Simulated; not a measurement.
Rows from a G0W0 calculation on HfNCl (layers cut from the bulk crystal) (G0W0 on PBE, plane waves, PAW; PAW set soft_1; 6×6×1 mesh, 470 empty bands, screening to 65 eV, PAW set soft_1 files), in eV. Spin-orbit coupling is left out.

| row | k | band | start | Σx | Σc at the solution | Vxc |
| --- | --- | --- | --- | --- | --- | --- |
| A | Γ | v2 | -7.946 | -21.751 | 2.999 | -17.779 |
| B | Γ | v1 | -6.707 | -20.911 | 2.650 | -17.900 |
| C | (0.333, 0.333, 0.000) | v1 | -6.875 | -22.342 | 3.098 | -18.950 |
| D | Γ | c1 | -3.197 | -11.033 | -4.487 | -16.602 |
| E | (0.333, 0.333, 0.000) | c2 | -3.144 | -11.111 | -4.244 | -16.398 |
| F | (0.333, 0.333, 0.000) | c1 | -4.336 | -11.748 | -3.511 | -16.263 |

Q: Work out each quasiparticle level and how far it moved.

The quasiparticle equation reads E = start + Σx + Σc(E) − Vxc.

| row | E (eV) | shift (eV) |
| --- | --- | --- |
| A | -8.919 | −0.973 |
| B | -7.068 | −0.361 |
| C | -7.170 | −0.295 |
| D | -2.115 | +1.082 |
| E | -2.103 | +1.042 |
| F | -3.332 | +1.004 |

The gap over the computed points goes from 2.37 eV to 3.74 eV.

Limits: not at the basis limit; coarse mesh for a sheet; no spin-orbit coupling.

Measured cost: 3.4 min on 4 threads of Arm Neoverse V2, shared host (G0W0, PBE, HfNCl, 6 atoms, k-mesh 6×6×1, cutoff 420 eV, 470 empty bands, screening cutoff 65 eV, contour deformation).

[Runs of the session that timed out or met a known fault of the program may be left out.]

[Cells called generated may have been cut or substituted from an entry of the Crystallography Open Database or the Materials Project.]

[Hosts, paths, dates, database ids (printed as entryN), source tags and the programs' standing remarks are cut or masked in the printed files.]
